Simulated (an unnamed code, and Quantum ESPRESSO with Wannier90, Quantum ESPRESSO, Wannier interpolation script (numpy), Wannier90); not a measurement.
**TiMo in the unnamed code and in Quantum ESPRESSO with Wannier90**

The same cell of TiMo goes through two programs. Which numbers are robust?

Method: PBE, plane waves, spinors with spin–orbit coupling; Wannier interpolation, in the unnamed code, and Quantum ESPRESSO with Wannier90.

### 1. The structure

It takes space group Cmmm (No. 65, orthorhombic). Conventional cell: a = 3.187 Å, b = 4.721 Å, c = 4.251 Å, α = 90.00°, β = 90.00°, γ = 90.00°. Ti has 4 Mo at 2.66 Å and 4 Ti at 2.85 Å nearest. Nearest to Mo lie 4 Ti at 2.66 Å and 4 Mo at 2.85 Å. Farther neighbours are not listed.

The cell is taken from the Materials Project. The cell comes from a database of computed structures and need not be a phase that has been made.

### 2. SCF on spinors, the unnamed code

Without spin–orbit coupling the spin Hall conductivity of a non-magnetic crystal vanishes, so the run uses two-component states. It also sets the energy scale for the windows of the Wannier step. A path through the zone is solved too, as a test for the model.

The input, input.yaml:

```yaml
crystal:
  lattice:
    - [1.593572, -2.3604228448, 0.0]
    - [1.593572, 2.3604228448, 0.0]
    - [0.0, 0.0, 4.2507215034]
  atoms:
    - { symbol: Ti, position: [0.5, 0.5, 0.5] }
    - { symbol: Mo, position: [0.0, 0.0, 0.0] }
kpoints:
  mp_grid: { grid: [8, 8, 5] }
  band_path:
    path:
      - [0.0, 0.0, 0.0]
      - [-0.5, 0.5, 0.0]
      - [-0.3639472297, 0.6360527703, 0.0]
      - [0.3639472297, 0.3639472297, 0.0]
      - [0.0, 0.0, 0.0]
      - [0.0, 0.0, 0.5]
    npoints: 15
scf:
  occupations: { method: fermi_dirac, width: 0.05 }
  n_extra_bands: 28
  max_iter: 120
  lower_state_search: "off"
hamiltonian:
  xc: pbe
  pseudopotentials: { kind: paw_fr, paw: { folder: soft_1 } }
magnetization:
  noncollinear: true
  spin_orbit: true
output:
  write_bands: true
  eigenvalues: true
checkpoint:
  write: ck
```

On the command line:

```bash
$ dft run input.yaml --threads 4 --pin off --max-ram 9216MiB --backend cpu --events-out ev --progress --plain --runs-dir out
```

Numbers of over 12 decimals in the logs are rounded to 6 here.

The program printed:

```text
scf.n_extra_bands = 28 over 26 filled bands (N_el = 26.0): the run solves 54 bands
Engine: dft, aarch64-unknown-linux-gnu
Pseudopotentials: kind: paw_fr
Pseudopotential: Ti, paw, valence charge 12, recommended cutoff 420 eV (normal), soft_1/Ti.paw
Pseudopotential: Mo, paw, valence charge 14, recommended cutoff 420 eV (normal), soft_1/Mo.paw
Functional definition: PBE
  parameter kappa = 0.804
[...]
k-point 0: bands = [... 22 lower, 16.6772, 16.6772, 17.1210, 17.1210, 18.2345, 18.2345, 19.4604, 19.4604, ... 24 higher]
  k-point 1: bands = [... 22 lower, 17.0728, 17.0728, 17.2631, 17.2631, 18.0137, 18.0137, 18.5255, 18.5255, ... 24 higher]
  k-point 2: bands = [... 22 lower, 16.9710, 16.9710, 17.6028, 17.6028, 17.8593, 17.8593, 18.1674, 18.1674, ... 24 higher]
  k-point 62: bands = [... 22 lower, 16.2078, 16.2078, 16.7822, 16.7822, 18.5333, 18.5333, 18.9728, 18.9728, ... 24 higher]
[key lines of the parts left out:]
SCF converged after 9 iterations
Magnetization: |M| = 0.0000 μB,  M = (+0.0000, +0.0000, +0.0000) μB
Free energy (F): -7457.130818 eV
Fermi energy:    17.175085 eV
```

The job ended after 12 s (4 threads of Arm Neoverse V1, shared host; peak memory 0.59 GiB).

Numbers from this step:

| Property | Result |
| --- | --- |
| Fermi energy | 17.18 eV |

The run, held to time reversal, converged; its Fermi energy lies at 17.18 eV on this program's zero.

### 3. The Wannier set

Hall sums need up to millions of k-points, far too many to solve directly. Wannier functions carry the Hamiltonian from a coarse mesh to any point. States in the frozen window are kept exactly on the mesh, and the wide outer window gives the s and p orbitals states to project on.

Trial orbitals: Ti 4s, Ti 4p, Ti 3d, Mo 5s, Mo 5p and Mo 4d (36 spinor functions). The windows are counted from the Fermi energy of the run before: outer to 39.2 eV above it, frozen to 3.0 eV.

input.yaml, the sections that differ from step 2:

```yaml
kpoints:
  mp_grid: { grid: [8, 8, 5] }
checkpoint:
  read: ck
output:
  wannier:
    kmesh: [5, 5, 3]
    projections:
      - { species: Ti, l: s, shell: 4 }
      - { species: Ti, l: p, shell: 4 }
      - { species: Ti, l: d, shell: 3 }
      - { species: Mo, l: s, shell: 5 }
      - { species: Mo, l: p, shell: 5 }
      - { species: Mo, l: d, shell: 4 }
    seedname: w
    disentanglement:
      window: [10.69, 56.37]
      frozen_window: [10.69, 20.18]
      conv_tol: 1.0e-07
      mix: 1.0
    minimise: true
    stability_check: false
    conv_tol: 1.0e-05
    max_iter: 1500
    write_tb: true
# crystal, scf, hamiltonian, magnetization: as in step 2
```

The program printed:

```text
Ti: the file doesn't list 4p, so it is added from the neutral free atom; the dataset's partial waves leave at most 1.9e-2 of an orbital's norm unspanned inside its sphere
Mo: the file doesn't list 5p, so it is added from the neutral free atom; the dataset's partial waves leave at most 8.1e-4 of an orbital's norm unspanned inside its sphere
[...]
Crystal: 2 atoms, lattice volume = 31.978 Å³
[...]
k-point 2: bands = [... 22 lower, 16.9710, 16.9710, 17.6028, 17.6028, 17.8593, 17.8593, 18.1674, 18.1674, ... 24 higher]
  k-point 62: bands = [... 22 lower, 16.2078, 16.2078, 16.7822, 16.7822, 18.5333, 18.5333, 18.9728, 18.9728, ... 24 higher]
Wannier search: line search 1 of at most 1500: gauge-dependent spread (as the search counts it) 21.0350366 Å², largest recent change 6.4e0 Å² against conv_tol 1.0e-5 Å², 0 stops escaped
[...]
[key lines of the parts left out:]
SCF converged after 2 iterations
Magnetization: |M| = 0.0000 μB,  M = (+0.0000, +0.0000, +0.0000) μB
Free energy (F): -7457.130818 eV
Fermi energy:    17.175079 eV
```

Wall time 24 s (4 threads); peak memory 0.58 GiB.

This step gave:

```
gauge-invariant spread      : 30.63 Å²
total spread                : 36.64 Å²
line searches of the spread : 480
subspace iterations         : 194
```

### 4. Interpolation on dense meshes

The spin Berry curvature peaks sharply where spin–orbit coupling splits states near the Fermi energy, so the sum is repeated on finer meshes, and a temperature smooths the occupation step.

A script picks the subspace from the projections, lowers the spread by a short descent, and takes spin and orbital operators from the orthonormalised projections. Pairs of states closer than 0.02 eV are damped in the spin and orbital sums (the key broadening serves the optics alone). Meshes are rounded to multiples of the Wannier mesh, and the results are averaged over the point group, which imposes its zeros and equalities. The tops of the windows are set anew from the energies on the Wannier mesh. The key l_leaves_out drops the listed p shells from the orbital operator. 

The input, berry.in:

```
seed = w
model = projections
fermi_energy = 17.17508
temperature = 300
threads = 4
electrons = 10
meshes = 20 20 12  45 45 27  70 70 42
reduce_mesh = true
outer_window = 10.69 55.28
frozen_window = 10.69 20.18
subspace_iterations = 15
spread_steps = 150
start = atomic
l_leaves_out = 2 5  # p shells of the metals
broadening = 0.05
bands_file = bands.tsv
path = 0 0 0  -0.5 0.5 0  -0.36394723 0.63605277 0  0.36394723 0.36394723 0  0 0 0  0 0 0.5
check_window = 1.5
```

On the command line:

```bash
$ python berry.py berry.in
```

The program printed:

```text
Wannier interpolation of Berry-phase quantities

 bands 84, functions 36, k-points 75 (5 5 3), neighbours 8
 states in the outer window: 62 to 66; frozen: 12 to 22
 subspace: Omega_I = 31.3734 A^2 after 15 iterations; least singular value of the projections 3.38e-02; spread descent 150 steps; share on the trial orbitals 0.9884
 total spread 38.1484 A^2
   n      centre (A)                     spread (A^2)
   1    1.5932    0.5430    2.6295     1.1798
   2    1.5941   -0.5438    1.6216     1.1799
   3    1.5933    0.5376    1.6148     1.1812
   4    1.5939   -0.5369    2.6368     1.1816
   5    0.8234   -0.0004    2.1257     1.1619
   6    2.3636    0.0004    2.1250     1.1618
[...]
sums are averaged over 16 operations of the point group (8 with time reversal)
 Fermi level of the model for 10 electrons at 300 K: 17.1411 eV (-34 meV from the typed one)

 bands on the path within 1.5 eV of the Fermi level: miss against the run's own, r.m.s. 21.0 meV, largest 84 meV (850 levels)
 model ready after 27 s

 anomalous Hall conductivity at the Fermi level (S/cm)
   mesh            T = 0: yz          zx          xy    |  T: yz          zx          xy       seconds   points summed
   20   20   12          0.0         0.0         0.0  |         0.0         0.0         0.0       4.1      4800
   45   45   27          0.0         0.0         0.0  |         0.0         0.0         0.0       7.9      9375
   70   70   42          0.0         0.0         0.0  |         0.0         0.0         0.0      28.2     34200
 mesh 20 20 12: spin Hall z:xy x:yz y:zx     -83.5     113.8    -382.9; orbital    3406.7    3894.1    2526.6; Nernst   0.000   0.000   0.000
 mesh 45 45 27: spin Hall z:xy x:yz y:zx     -97.2     107.0    -381.2; orbital    3355.4    3852.8    2587.2; Nernst   0.000   0.000   0.000
 mesh 70 70 42: spin Hall z:xy x:yz y:zx     -95.4     114.7    -379.2; orbital    3360.6    3857.0    2596.8; Nernst   0.000   0.000   0.000
 largest part removed by the averaging on the shifted mesh 20 20 12 (noise of model and mesh): ahc 7, shc 52, ohc 68

 at the Fermi level, T = 300 K: states below 10.002, density of states 2.253 /eV a cell
[...]
plasma energies xx yy zz (eV):    6.802    6.848    6.610
[...]
spin Hall conductivity ((hbar/e) S/cm); rows current, columns field
   x         0.0        0.0        0.0
             0.0        0.0      114.7
             0.0     -120.0        0.0
   y         0.0        0.0      377.8
             0.0        0.0        0.0
          -379.2        0.0        0.0
   z         0.0      -95.4        0.0
            97.1        0.0        0.0
             0.0        0.0        0.0
 orbital (atom-centred) Hall conductivity ((hbar/e) S/cm); rows current, columns field
   x         0.0        0.0        0.0
             0.0        0.0     3857.0
             0.0    -3505.9        0.0
   y         0.0        0.0    -3953.8
             0.0        0.0        0.0
          2596.8        0.0        0.0
   z         0.0     3360.6        0.0
         -4667.2        0.0        0.0
             0.0        0.0        0.0
[...]
done after 67 s
```

The job ended after 68 s (4 threads; peak memory 0.42 GiB; 3.3 min of CPU time).

Counting electrons on the dense mesh moves the Fermi energy by -34 meV from the typed one; the mesh and smearing of the self-consistent run and the miss of the model all enter. All sums of the script use the moved value.

The model follows the run's bands within 1.5 eV of the Fermi energy to 21 meV r.m.s. and 84 meV at worst, inside the 50 and 400 meV that were set as limits.

On the meshes from coarse to fine the spin Hall component z:xy at 300 K reads -84, -97 and -95 (hbar/e) S/cm. The last step changes it by about 2 %.

T = 300 K, mesh [70, 70, 42]. Table of spin Hall conductivity by shift of the Fermi energy, zero at the neutral filling; values in (hbar/e) S/cm:

```
shift of the Fermi energy (eV)   z:xy   x:yz   y:zx
                         -1.50   -182  -64.7   -190
                         -1.40   -169   86.5   -220
                         -1.35   -180    236   -117
                         -1.25   -205    303   48.6
                         -1.20   -234    148   66.3
                         -1.10   -185  -16.4   72.9
                         -1.00   -140  -58.8    105
                         -0.95  -56.6   -117    145
                         -0.85  -39.6   -224    263
                         -0.75   -314   -324    197
                         -0.70   -441   -413    125
                         -0.60   -504   -457    182
                         -0.55   -470   -327    222
                         -0.45   -334  -91.6   93.8
                         -0.35   -276   31.9   35.9
                         -0.30   -267   75.5    6.2
                         -0.20   -244   63.7  -53.3
                         -0.10   -154    112   -201
                         -0.05   -114    126   -313
                          0.00  -95.4    115   -379
                          0.05  -90.1   80.2   -378
                          0.10  -98.4   30.5   -345
                          0.20   -108  -69.2   -288
                          0.30   -104   -123   -323
                          0.35   -107   -132   -388
                          0.45   -124   -127   -425
                          0.55   -184   -276   -494
                          0.60   -260   -351   -461
                          0.70   -324   -491   -287
                          0.75   -338   -495   -241
                          0.85   -333   -358   -190
                          0.95   -381   -293   -205
                          1.00   -308   -284   -257
                          1.10   -172   -313   -349
                          1.20   -142   -301   -319
                          1.25   -151   -237   -302
                          1.35   -156   -199   -245
                          1.40   -161   -184   -217
                          1.50   -222   -164   -224
```

### 5. The state with spin–orbit coupling, Quantum ESPRESSO

The second program starts from the same cell.

The input, scf.in:

```
&control
  calculation = 'scf', prefix = 'w', outdir = './tmp', pseudo_dir = './pseudo'
/
&system
  ibrav = 0, nat = 2, ntyp = 2
  ecutwfc = 71
  occupations = 'smearing', smearing = 'fd', degauss = 0.003675
  nbnd = 55
  noncolin = .true., lspinorb = .true.
/
&electrons
  conv_thr = 1e-09, mixing_beta = 0.1, mixing_mode = 'TF', electron_maxstep = 100
/
CELL_PARAMETERS angstrom
 1.59357200 -2.36042284 0.00000000
 1.59357200 2.36042284 0.00000000
 0.00000000 0.00000000 4.25072150
ATOMIC_SPECIES
 Ti 1.0 Ti.upf
 Mo 1.0 Mo.upf
ATOMIC_POSITIONS crystal
 Ti 0.50000000 0.50000000 0.50000000
 Mo 0.00000000 0.00000000 0.00000000
K_POINTS automatic
 8 8 5 0 0 0
```

On the command line:

```bash
$ OMP_NUM_THREADS=1 mpirun -n 4 pw.x -nk 4 -in scf.in > scf.out
```

The program printed:

```text
[excerpt: banner, timings and solver notes left out]
Program PWSCF v.7.5 starts
     bravais-lattice index     =            0
     lattice parameter (alat)  =       5.3819  a.u.
     unit-cell volume          =     215.7997 (a.u.)^3
     number of atoms/cell      =            2
     number of atomic types    =            2
     number of electrons       =        26.00
     number of Kohn-Sham states=           55
[...]
Called by electrons:
     Called by c_bands:
     Called by *egterg:
     Called by h_psi:
     General routines
     Parallel routines
=------------------------------------------------------------------------------=
   JOB DONE.
=------------------------------------------------------------------------------=
=------------------------------------------------------------------------------=
   JOB DONE.
=------------------------------------------------------------------------------=
[key lines of the parts left out:]
!    total energy              =    -259.25625139 Ry
the Fermi energy is    17.3892 ev
convergence has been achieved in  14 iterations
```

This step gave:

| Property | Result |
| --- | --- |
| Fermi energy | 17.39 eV |

The run, held to time reversal, converged; its Fermi energy lies at 17.39 eV on this program's zero.

### 6. States on the Wannier mesh

This interface needs every point of a uniform mesh, without symmetry, and many empty states for the outer window.

The input, nscf.in:

```
&control
  calculation = 'nscf', prefix = 'w', outdir = './tmp', pseudo_dir = './pseudo', verbosity = 'low'
/
&system
  ibrav = 0, nat = 2, ntyp = 2
  ecutwfc = 71
  occupations = 'smearing', smearing = 'fd', degauss = 0.003675
  nbnd = 90
  noncolin = .true., lspinorb = .true.
  nosym = .true., noinv = .true.
/
&electrons
  conv_thr = 1e-09, mixing_beta = 0.1, mixing_mode = 'TF', electron_maxstep = 100, diago_full_acc = .true.
/
CELL_PARAMETERS angstrom
 1.59357200 -2.36042284 0.00000000
 1.59357200 2.36042284 0.00000000
 0.00000000 0.00000000 4.25072150
ATOMIC_SPECIES
 Ti 1.0 Ti.upf
 Mo 1.0 Mo.upf
ATOMIC_POSITIONS crystal
 Ti 0.50000000 0.50000000 0.50000000
 Mo 0.00000000 0.00000000 0.00000000
K_POINTS crystal
75
 0.0000000000 0.0000000000 0.0000000000 0.01333333
 0.0000000000 0.0000000000 0.3333333333 0.01333333
 0.0000000000 0.0000000000 0.6666666667 0.01333333
 ... (the rest of the uniform mesh)
```

On the command line:

```bash
$ OMP_NUM_THREADS=1 mpirun -n 4 pw.x -nk 4 -in nscf.in > nscf.out
```

The program printed:

```text
[excerpt: banner, timings and solver notes left out]
[banner, memory and clock lines left out]
     bravais-lattice index     =            0
     lattice parameter (alat)  =       5.3819  a.u.
     unit-cell volume          =     215.7997 (a.u.)^3
     number of atoms/cell      =            2
     number of atomic types    =            2
     number of electrons       =        26.00
     number of Kohn-Sham states=           90
     kinetic-energy cutoff     =      71.0000  Ry
     charge density cutoff     =     284.0000  Ry
[...]
42.5369  42.5369  43.7642  43.7642  43.8306  43.8306  44.3934  44.3934
    44.7653  44.7653  46.8286  46.8286  47.9647  47.9647  48.8993  48.8993
    51.3533  51.3533  52.1493  52.1493  55.1514  55.1514  56.2394  56.2394
    56.3497  56.3497  56.7294  56.7294  58.3510  58.3510  59.4026  59.4026
    62.3120  62.3120
     the Fermi energy is    17.3912 ev
     (compare with:    17.3892 eV, computed in scf)
     XML data file, pseudopotentials, collected wavefunctions
```

### 7. Overlaps, projections and spin matrices

Overlaps between neighbouring points give spreads and the position operator; the spin matrices serve the spin current.

The input, pw2wan.in:

```
&inputpp
  outdir = './tmp', prefix = 'w', seedname = 'w'
  write_mmn = .true., write_amn = .true., write_spn = .true., spn_formatted = .true.
/
```

On the command line:

```bash
$ OMP_NUM_THREADS=1 mpirun -n 4 pw2wannier90.x -in pw2wan.in > pw2wannier90.out
```

The program printed:

```text
[excerpt: banner, timings and solver notes left out]
[banner, memory and clock lines left out]
     Reading nscf_save data
     ./tmp/w.save/
     IMPORTANT: XC functional enforced from input :
     Exchange-correlation= PBE
                           (   1   4   3   4   0   0   0)
     Any further DFT definition will be discarded
     Please, verify this is what you really want
     Reading collected, re-writing distributed wavefunctions
      Spin CASE ( non-collinear )
  Wannier mode is: standalone
  -----------------
  *** Reading nnkp
  -----------------
[...]
0.559542    0.000000    0.746266  1  1  1    1.000000
[... cut ...]
  *** Compute  A projections
  Number of local k points =       75
  AMN calculated
  ---------------
  *** Compute  M
  ---------------
  Number of local k points =       75
  MMN calculated
  ------------------
  *** Compute  Spin
  ------------------
  Number of local k points =       75
  SPIN calculated
  *** Orbital terms are not computed
  *** SHC terms are not computed
  ----------------
  *** Write bands
  ----------------
  *** Plot info is not printed
  *** Parity info is not printed
  ------------
  *** Stop pp
  ------------
     Internal routines:
     Internal routines:
```

(Continued in part 2 of 2.)

[Logs and program files are shortened in this print: banners, set-up blocks, solver, clock and traceback lines can be left out without a mark of their own.]

[Logs are printed without paths, hosts, clocks, repeated set-up lines and the standing remarks that a program may print on its own settings, such as how far it seeks lower states.]

[Hosts, paths, dates, database ids (printed as entryN), source tags and the programs' standing remarks are cut or masked in the printed files.]

[Where a cell is said to come from a database of computed structures, the database is the Materials Project.]

[Lattice constants of own cells that a recipe calls measured were typed without a cited source.]
